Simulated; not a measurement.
## Li_Al in Al2O3 (R-3c), charge 0

Aim: the structure, spin and electronic states of Li_Al in Al2O3 (R-3c) with charge 0. The model is a cell of 80 host atoms with 1 Al taken out and 1 Li put in.

Main program and level: unnamed code; plane-wave PAW DFT, PBEsol; relaxation and single points of a defect supercell.

## 1. The structure

The cell holds 80 atoms: 31 Al, 1 Li and 48 O. Cell: a = 10.278 Å, b = 10.278 Å, c = 10.278 Å, α = 55.3°, β = 55.3°, γ = 55.3°. It derives from Al2O3 (space group R-3c). Nearest the centre at fractional (0.426, 0.426, 0.426): Li2 at 0.00 Å, O49 at 1.86 Å, O20 at 1.86 Å, O26 at 1.86 Å, O47 at 1.97 Å, O25 at 1.97 Å, O18 at 1.97 Å, Al1 at 2.66 Å.

Structure file:

```xyz
80
Lattice="4.7733 2.7559 8.6752 -4.7733 2.7559 8.6752 0.0000 -5.5117 8.6752" Properties=species:S:1:pos:R:3 pbc="T T T"
Al    0.0000    0.0000    8.4317
Li    0.0000    0.0000   11.0876
Al    0.0000    0.0000    1.9253
Al    0.0000    0.0000    4.5811
O     0.9268   -1.3779    5.4220
O     1.6567    0.1137    7.5908
O    -1.6567   -0.1137    5.4220
O     0.7299    1.4916    5.4220
O    -0.7299   -1.4916    7.5908
O    -0.9268    1.3779    7.5908
Al    0.0000   -2.7559   12.7694
Al    0.0000   -2.7559   15.4252
Al    0.0000   -2.7559    6.2629
Al    0.0000   -2.7559    8.9188
O     0.9268   -4.1338    9.7597
O     1.6567   -2.6422   11.9285
O    -1.6567   -2.8696    9.7597
O     0.7299   -1.2642    9.7597
O    -0.7299   -4.2475   11.9285
O    -0.9268   -1.3779   11.9285
Al   -2.3867    1.3779   12.7694
Al   -2.3867    1.3779   15.4252
Al   -2.3867    1.3779    6.2629
Al   -2.3867    1.3779    8.9188
O    -1.4598    0.0000    9.7597
O    -0.7299    1.4916   11.9285
O    -4.0434    1.2642    9.7597
O    -1.6567    2.8696    9.7597
O    -3.1166   -0.1137   11.9285
O    -3.3135    2.7559   11.9285
Al   -2.3867   -1.3779   17.1070
Al   -2.3867   -1.3779   19.7628
Al   -2.3867   -1.3779   10.6005
Al   -2.3867   -1.3779   13.2564
O    -1.4598   -2.7559   14.0973
O    -0.7299   -1.2642   16.2661
O    -4.0434   -1.4916   14.0973
O    -1.6567    0.1137   14.0973
O    -3.1166   -2.8696   16.2661
O    -3.3135    0.0000   16.2661
Al    2.3867    1.3779   12.7694
Al    2.3867    1.3779   15.4252
Al    2.3867    1.3779    6.2629
Al    2.3867    1.3779    8.9188
O     3.3135    0.0000    9.7597
O     4.0434    1.4916   11.9285
O     0.7299    1.2642    9.7597
O     3.1166    2.8696    9.7597
O     1.6567   -0.1137   11.9285
O     1.4598    2.7559   11.9285
Al    2.3867   -1.3779   17.1070
Al    2.3867   -1.3779   19.7628
Al    2.3867   -1.3779   10.6005
Al    2.3867   -1.3779   13.2564
O     3.3135   -2.7559   14.0973
O     4.0434   -1.2642   16.2661
O     0.7299   -1.4916   14.0973
O     3.1166    0.1137   14.0973
O     1.6567   -2.8696   16.2661
O     1.4598    0.0000   16.2661
Al    0.0000    2.7559   17.1070
Al    0.0000    2.7559   19.7628
Al    0.0000    2.7559   10.6005
Al    0.0000    2.7559   13.2564
O     0.9268    1.3779   14.0973
O     1.6567    2.8696   16.2661
O    -1.6567    2.6422   14.0973
O     0.7299    4.2475   14.0973
O    -0.7299    1.2642   16.2661
O    -0.9268    4.1338   16.2661
Al    0.0000    0.0000   21.4446
Al    0.0000    0.0000   24.1004
Al    0.0000    0.0000   14.9382
Al    0.0000    0.0000   17.5940
O     0.9268   -1.3779   18.4349
O     1.6567    0.1137   20.6037
O    -1.6567   -0.1137   18.4349
O     0.7299    1.4916   18.4349
O    -0.7299   -1.4916   20.6037
O    -0.9268    1.3779   20.6037
```

Known beforehand: the electronic dielectric constant, (3.29, 3.29, 3.26), and the static one, (9.66, 9.66, 11.75), from a response run on this crystal (DFPT, PBEsol) at that run's own cell.

The cell's shortest repeat is 9.5 Å.

## 2. Relaxing the atoms, PBEsol

Random displacements of about 0.05 Å break the site symmetry at the start, so that the relaxation can reach a distorted minimum if there is one. Forces are taken at one point at (¼, ¼, ¼).

A first try with fixed occupations did not converge (60 cycles in all, 33 s). This run has a Fermi–Dirac width of 0.01 eV.

File q0.relax_smeared/input.yaml:

```yaml
crystal:
  lattice:
    - [2.38665266, 1.37793456, 4.33762254]
    - [-2.38665266, 1.37793456, 4.33762254]
    - [0.0, -2.75586912, 4.33762254]
  atoms:
    - { symbol: Al, position: [0.6479532, 0.6479532, 0.6479532] }
    - { symbol: Al, position: [0.8520468, 0.8520468, 0.8520468] }
    - { symbol: Al, position: [0.1479532, 0.1479532, 0.1479532] }
    - { symbol: Al, position: [0.3520468, 0.3520468, 0.3520468] }
    - { symbol: O, position: [0.44416831, 0.05583169, 0.75] }
    - { symbol: O, position: [0.94416831, 0.25, 0.55583169] }
    - { symbol: O, position: [0.05583169, 0.75, 0.44416831] }
    - { symbol: O, position: [0.75, 0.44416831, 0.05583169] }
    - { symbol: O, position: [0.25, 0.55583169, 0.94416831] }
    - { symbol: O, position: [0.55583169, 0.94416831, 0.25] }
  supercell: [2, 2, 2]
  defects: [{ substitution: { at: 1, symbol: Li } }]
basis:
  ecutwfc: 420
  xc_grid: 2
hamiltonian:
  xc: pbesol
  pseudopotentials: { kind: paw, paw: { folder: soft_1 }, xc_functional: pbe }
kpoints:
  mp_grid: { grid: [1, 1, 1], shift: [0.25, 0.25, 0.25] }
scf:
  occupations: { method: fermi_dirac, width: 0.01 }
  max_iter: 60
output:
  forces: true
  charged_corrections: { epsilon: [3.29, 3.29, 3.26], static_epsilon: [9.66, 9.66, 11.75] }
relax:
  f_tol: 0.02
  max_steps: 80
  random_displacement: { amplitude: 0.05, seed: 9411 }
checkpoint:
  write: "../q0.relax_smeared.run"
  compress: false
  write_wavefunctions: true
  write_every: 100000
```

The run is started by

```console
dft run input.yaml --threads 4 --pin off --max-ram 7536MiB --backend cpu --events-out ev --progress --plain --runs-dir out
```

Numbers of over 12 decimals in the logs are rounded to 6 here.

Log:

```text
[... repeated set-up lines and file paths are left out, and long positions are rounded to six places ...]
Engine: dft, aarch64-unknown-linux-gnu
Pseudopotentials: kind: paw
Pseudopotential: Al, paw, valence charge 3, recommended cutoff 420 eV (normal), soft_1/Al.paw
Pseudopotential: Li, paw, valence charge 3, recommended cutoff 420 eV (normal), soft_1/Li.paw
Pseudopotential: O, paw, valence charge 6, recommended cutoff 420 eV (normal), soft_1/O.paw
Functional definition: PBEsol
  exchange = pbesol_x
  correlation = pbesol_c
Crystal: 80 atoms, lattice volume = 684.717 Å³
Basis set: ecut = 420 eV, 13355 PW (Γ), exchange–correlation on 144×144×144 points (8 copies of the dense FFT grid, shifted against one another)
Bands: 272, of which v1, the nominal top of the filled ones, is band 192 counted from 1 (191 counted from 0)
Symmetry: 1 space group operations
k-points: 1
Non-local potential: Al, projectors of the file, l = 0: 2, l = 1: 2, l = 2: 1
Non-local potential: Li, projectors of the file, l = 0: 3, l = 1: 2, l = 2: 1
Non-local potential: O, projectors of the file, l = 0: 2, l = 1: 2, l = 2: 1
PAW form: soft (Blöchl's): semilocal exchange-correlation on the pseudo side does not see the compensation charge
PAW frozen core: Al, regenerated for the run's functional, and the local potential with it (the file was generated under x = pbe(κ = 0.804, μ = 0.219515), c = pbe(β = 0.066725))
PAW frozen core: O, regenerated for the run's functional, and the local potential with it (the file was generated under x = pbe(κ = 0.804, μ = 0.219515), c = pbe(β = 0.066725))
PAW one-centre angular grid: Al, 110 points (default); XC on 64 Gauss nodes
PAW one-centre angular grid: Li, 110 points (default); XC on 64 Gauss nodes
PAW one-centre angular grid: O, 110 points (default); XC on 64 Gauss nodes
Initial density: superposition of atomic densities (chi_scale 0.1, normalization cell, long waves kept (reshape's long-wave potential 0.04 eV rms))
Initial wavefunctions: pseudopotential atomic-orbital guess
Functional: x = pbesol(κ = 0.804, μ = 0.123457), c = pbesol(β = 0.046)
SCF iter   1: F=—  HF=-43525.149670 eV  |F-HF|=—  |Δ(HF+E_count)|=         —  Δρ=1.16e-1  dr2=9.11e1  ethr=3.10e-3  ⟨swp⟩=6.0  Hψ=1203  notcnv=0  defer=60
preconditioner: auto → Resta (q_TF=auto, 2.478 Å⁻¹)  ε∞=3.4  [insulator: Δε(μ)=0.066 eV  Ē_g=18.088 eV  σ=0.010 eV  W_gap=0.93  n_scr=174 (ndim 8)  ℏωp=27.7 eV  f_vac=0.000  D(μ)=13.64/eV (n_scr^D=70)  ε∞_Penn≈3.4]
SCF iter   2: F=—  HF=-43503.222933 eV  |F-HF|=—  |Δ(HF+E_count)|=    2.19e1  Δρ=4.53e-2  dr2=1.43e1  ethr=3.10e-3  ⟨swp⟩=3.0  Hψ=698  notcnv=0  defer=75
SCF iter   3: F=—  HF=-43500.006270 eV  |F-HF|=—  |Δ(HF+E_count)|=    3.22e0  Δρ=3.31e-2  dr2=8.08e0  ethr=3.10e-3  ⟨swp⟩=2.0  Hψ=345  notcnv=0  defer=75
SCF iter   4: F=—  HF=-43499.648852 eV  |F-HF|=—  |Δ(HF+E_count)|=   3.57e-1  Δρ=1.70e-2  dr2=1.89e0  ethr=2.10e-3  ⟨swp⟩=1.0  Hψ=313  notcnv=0  defer=75
SCF iter   5: F=—  HF=-43499.600170 eV  |F-HF|=—  |Δ(HF+E_count)|=   4.87e-2  Δρ=1.94e-2  dr2=2.87e0  ethr=4.92e-4  ⟨swp⟩=2.0  Hψ=198  notcnv=0  defer=75
SCF iter   6: F=—  HF=-43499.548377 eV  |F-HF|=—  |Δ(HF+E_count)|=   5.18e-2  Δρ=9.19e-3  dr2=5.55e-1  ethr=4.92e-4  ⟨swp⟩=1.0  Hψ=197  notcnv=0  defer=75
SCF iter   7: F=—  HF=-43499.527096 eV  |F-HF|=—  |Δ(HF+E_count)|=   2.13e-2  Δρ=4.24e-3  dr2=9.12e-2  ethr=1.45e-4  ⟨swp⟩=1.0  Hψ=197  notcnv=0  defer=75
SCF iter   8: F=—  HF=-43499.521770 eV  |F-HF|=—  |Δ(HF+E_count)|=   5.33e-3  Δρ=2.26e-3  dr2=3.30e-2  ethr=2.38e-5  ⟨swp⟩=2.0  Hψ=198  notcnv=0  defer=75
SCF iter   9: F=—  HF=-43499.521478 eV  |F-HF|=—  |Δ(HF+E_count)|=   2.91e-4  Δρ=2.07e-3  dr2=3.31e-2  ethr=8.61e-6  ⟨swp⟩=1.0  Hψ=197  notcnv=0  defer=75
SCF iter  10: F=—  HF=-43499.520962 eV  |F-HF|=—  |Δ(HF+E_count)|=   5.16e-4  Δρ=3.65e-4  dr2=7.08e-4  ethr=8.61e-6  ⟨swp⟩=1.0  Hψ=197  notcnv=0  defer=75
SCF iter  11: F=—  HF=-43499.521431 eV  |F-HF|=—  |Δ(HF+E_count)|=   4.69e-4  Δρ=2.23e-4  dr2=2.77e-4  ethr=1.84e-7  ⟨swp⟩=2.0  Hψ=417  notcnv=0  defer=75
SCF iter  12: F=—  HF=-43499.521417 eV  |F-HF|=—  |Δ(HF+E_count)|=   1.39e-5  Δρ=1.34e-4  dr2=1.45e-4  ethr=7.21e-8  ⟨swp⟩=1.0  Hψ=197  notcnv=0  defer=75
SCF iter  13: F=-43499.521406 eV  HF=-43499.521412 eV  |F-HF|=5.47e-6  |Δ(HF+E_count)|=   5.67e-6  Δρ=2.91e-5  dr2=6.34e-6  ethr=2.60e-9  ⟨swp⟩=3.0  Hψ=675  notcnv=0
SCF 1 converged in 13 iterations: F = -43499.521406 eV  dr2 = 6.34e-6
  greatest PAW one-centre occupation: 1.000 electrons in one spin orbital (limit 2), on the Li atom at site 1 (counted from 0), in its partial waves of l = 0
relax step   1: F+E_penalty+E_count = -43499.52140634 eV  Δ(F+E_penalty+E_count) = +0.000e0 eV  max|allowed force component| = 2.022e0 eV/Å  Δτ_max = 0.0000 Å  (13 SCF iters, dr2 threshold 1.00e-5 eV, accepted)
[... the SCF cycles and remarks between the steps are left out from here to the last step ...]
relax step   2: F+E_penalty+E_count = -43501.07582644 eV  Δ(F+E_penalty+E_count) = -1.554e0 eV  max|allowed force component| = 1.157e0 eV/Å  Δτ_max = 0.0709 Å  (9 SCF iters, dr2 threshold 1.00e-4 eV, accepted)
relax step   3: F+E_penalty+E_count = -43501.98454921 eV  Δ(F+E_penalty+E_count) = -9.087e-1 eV  max|allowed force component| = 1.580e-1 eV/Å  Δτ_max = 0.1347 Å  (9 SCF iters, dr2 threshold 8.36e-5 eV, accepted)
relax step   4: F+E_penalty+E_count = -43502.00411689 eV  Δ(F+E_penalty+E_count) = -1.957e-2 eV  max|allowed force component| = 5.627e-2 eV/Å  Δτ_max = 0.0127 Å  (8 SCF iters, dr2 threshold 1.56e-6 eV, accepted)
SCF iter   1: F=—  HF=-43502.009123 eV  |F-HF|=—  |Δ(HF+E_count)|=         —  Δρ=2.50e-3  dr2=5.88e-2  ethr=3.16e-5  ⟨swp⟩=5.0  Hψ=677  notcnv=0  defer=73
SCF iter   2: F=—  HF=-43502.007236 eV  |F-HF|=—  |Δ(HF+E_count)|=   1.89e-3  Δρ=9.75e-4  dr2=3.24e-3  ethr=1.53e-5  ⟨swp⟩=1.0  Hψ=313  notcnv=0  defer=73
SCF iter   3: F=—  HF=-43502.006912 eV  |F-HF|=—  |Δ(HF+E_count)|=   3.24e-4  Δρ=4.67e-4  dr2=2.34e-3  ethr=8.44e-7  ⟨swp⟩=1.0  Hψ=199  notcnv=0  defer=73
SCF iter   4: F=—  HF=-43502.006794 eV  |F-HF|=—  |Δ(HF+E_count)|=   1.18e-4  Δρ=3.44e-4  dr2=1.53e-3  ethr=6.10e-7  ⟨swp⟩=1.0  Hψ=199  notcnv=0  defer=73
SCF iter   5: F=—  HF=-43502.006718 eV  |F-HF|=—  |Δ(HF+E_count)|=   7.63e-5  Δρ=1.74e-4  dr2=4.02e-4  ethr=3.97e-7  ⟨swp⟩=1.0  Hψ=199  notcnv=0  defer=73
SCF iter   6: F=—  HF=-43502.006716 eV  |F-HF|=—  |Δ(HF+E_count)|=   1.92e-6  Δρ=5.63e-5  dr2=3.42e-5  ethr=1.05e-7  ⟨swp⟩=1.0  Hψ=199  notcnv=0  defer=73
SCF iter   7: F=—  HF=-43502.007184 eV  |F-HF|=—  |Δ(HF+E_count)|=   4.68e-4  Δρ=2.87e-5  dr2=8.64e-6  ethr=8.92e-9  ⟨swp⟩=1.0  Hψ=199  notcnv=0  defer=73
SCF iter   8: F=—  HF=-43502.007183 eV  |F-HF|=—  |Δ(HF+E_count)|=   3.15e-7  Δρ=1.10e-5  dr2=1.02e-6  ethr=2.25e-9  ⟨swp⟩=1.0  Hψ=199  notcnv=0  defer=73
SCF iter   9: F=—  HF=-43502.007183 eV  |F-HF|=—  |Δ(HF+E_count)|=   5.48e-8  Δρ=6.20e-6  dr2=4.36e-7  ethr=2.65e-10  ⟨swp⟩=1.0  Hψ=199  notcnv=0  defer=73
SCF iter  10: F=-43502.007183 eV  HF=-43502.007183 eV  |F-HF|=4.81e-8  |Δ(HF+E_count)|=   1.67e-8  Δρ=2.16e-6  dr2=5.33e-8  ethr=2.60e-11  ⟨swp⟩=3.0  Hψ=668  notcnv=0
SCF 5 converged in 10 iterations: F = -43502.007183 eV  dr2 = 5.33e-8
relax step   5: F+E_penalty+E_count = -43502.00718315 eV  Δ(F+E_penalty+E_count) = -3.066e-3 eV  max|allowed force component| = 1.665e-2 eV/Å  Δτ_max = 0.0121 Å  (10 SCF iters, accepted)
NSCF: frozen V_eff on 1 k-points
the band table was solved once a step of the walk had ended and its energy, with any forces and stress, was formed, with the checks that follow a solve (1257 applications of the Hamiltonian). They found nothing against the state; [...]
SCF converged after 10 iterations
Free energy (F): -43502.007183 eV
Harris-Foulkes:  -43502.007183 eV  (|F-HF|=4.81e-8)
Internal energy: -43501.991056 eV  (E = F + TS)
E sigma→0 (E₀):  -43501.999119 eV
Entropy (-TS):   -0.016128 eV (-0.202 meV/atom)
Fermi energy:    7.393221 eV
--- Per-component energies (eV) ---
  E_band       = 315.701250
  E_kinetic    = 9074.584441
  E_local      = -15803.047814  (includes V_loc(G=0)·N_el)
  E_nonlocal   = 2801.034972
  E_hartree    = 5934.763410
  E_xc         = -4646.732249
  E_vxc        = -5390.093571  (∫ρ·V_xc dr)
  E_paw        = -21743.114023  (= ΣΔE_a)
  E_vpaw       = -2236.341589  (= ΣTr[D̂ρ^β])
  E_aug_tail   = 0.038199  (compensation charges beyond the density's cutoff)
  E_ewald      = -19121.805122
  E_core_change = 2.287131  (= ΣΔE_core)
  E_smearing   = -0.016128  (= −TS)
  E_closure    = 0.000000  (closes the sum)
  Σ components = -43502.007183   (vs F -43502.007183, Δ=0.00e0)
--- Forces (eV/Å), atoms counted from 1 ---
  atom   1  Al    -0.00499470     0.00018880    -0.00062810
  atom   2  Li     0.00237646     0.00320033     0.00157774
  [... 15 atoms left out ...]
  atom  18  O      0.00330849     0.00217082     0.01056076
  [... 1 atom left out ...]
  atom  20  O     -0.00893424     0.00674067     0.00683210
  [... 4 atoms left out ...]
  atom  25  O     -0.00888111    -0.00647875     0.00446200
  atom  26  O     -0.00604265     0.00639129     0.00121815
  [... 20 atoms left out ...]
  atom  47  O     -0.00609360     0.00109630    -0.00037617
  [... 1 atom left out ...]
  atom  49  O      0.00769772     0.00023134    -0.00148926
  [... 3 atoms left out ...]
  atom  53  Al     0.00603206    -0.00898341     0.00005858
  [... 9 atoms left out ...]
  atom  63  Al     0.00246514     0.00514493    -0.00408243
  [... 17 atoms left out ...]
  max |Σ_I F_I| component: 6.28e-5 eV/Å
--- Band table (eV) ---
  k-point 0: bands = ["-33.7040", "-11.7332", "-11.2145", "-10.7849", [... 264 left out ...] "20.4374", "20.4811", "20.4898", "20.5532"]
--- Relaxed structure (5 steps of the walk, 5 accepted, 0 SCFs on fresh bases) ---
  F+E_penalty+E_count = -43502.00718315 eV   max|allowed force component| = 1.665e-2 eV/Å
  atoms:
    - { symbol: Al, position: [0.326922, 0.327257, 0.327259] }
    - { symbol: Li, position: [0.429102, 0.429760, 0.429801] }
    [... 15 atoms left out ...]
    - { symbol: O, position: [0.372231, 0.212374, 0.530432] }
    [... 1 atom left out ...]
    - { symbol: O, position: [0.265244, 0.475004, 0.638138] }
    [... 4 atoms left out ...]
    - { symbol: O, position: [0.212036, 0.530448, 0.372709] }
    - { symbol: O, position: [0.474795, 0.637765, 0.265804] }
    [... 20 atoms left out ...]
    - { symbol: O, position: [0.530125, 0.372628, 0.212406] }
    [... 1 atom left out ...]
    - { symbol: O, position: [0.637354, 0.265907, 0.475220] }
    [... 3 atoms left out ...]
    - { symbol: Al, position: [0.569581, 0.081741, 0.571405] }
    [... 9 atoms left out ...]
    - { symbol: Al, position: [0.570974, 0.570067, 0.081652] }
    [... 17 atoms left out ...]
```

Wall time 58 s (4 threads of Arm Neoverse V1, shared host); peak memory 1.4 GiB.

Step by step:

```tsv
step	energy less that of the first step (eV)	largest force component (eV/Å)
1	0.0000	2.0221
2	-1.5544	1.1567
3	-2.4631	0.1580
4	-2.4827	0.0563
5	-2.4858	0.0167
```

The atoms that moved most (Å, from the sites as typed, ahead of the random displacement, the mean shift of all atoms taken out):

```tsv
atom	dx	dy	dz	length
O20	-0.072	-0.098	0.028	0.125
O49	0.119	-0.015	0.029	0.123
O26	-0.046	0.111	0.027	0.123
O18	0.035	-0.047	-0.088	0.106
O47	0.024	0.054	-0.087	0.105
O25	-0.058	-0.007	-0.087	0.104
Li2	-0.001	-0.001	0.090	0.090
Al1	0.001	0.000	0.081	0.081
```

The largest force component ends at 0.0166 eV/Å, within the tolerance of 0.02 eV/Å. The energy fell by 2.49 eV, counted from the randomly displaced start.

Neighbours of Li2 at the end:

```tsv
atom	distance (Å)
O26	1.943
O20	1.944
O49	1.944
O25	2.137
O18	2.138
O47	2.139
Al1	2.665
Al33	2.755
Al53	2.756
Al63	2.757
```

(Continued in part 2 of 2.)

[Logs are printed without paths, hosts, clocks, repeated set-up lines and the standing remarks that a program may print on its own settings, such as how far it seeks lower states.]

[Hosts, paths, dates, database ids (printed as entryN), source tags and the programs' standing remarks are cut or masked in the printed files.]

[A defect's name tells the site on which it was built; relaxed atoms can leave that site.]

[For some hosts the program warned that the k-mesh of the response run may be too coarse for force constants and the static dielectric constant; such warnings are not shown here.]
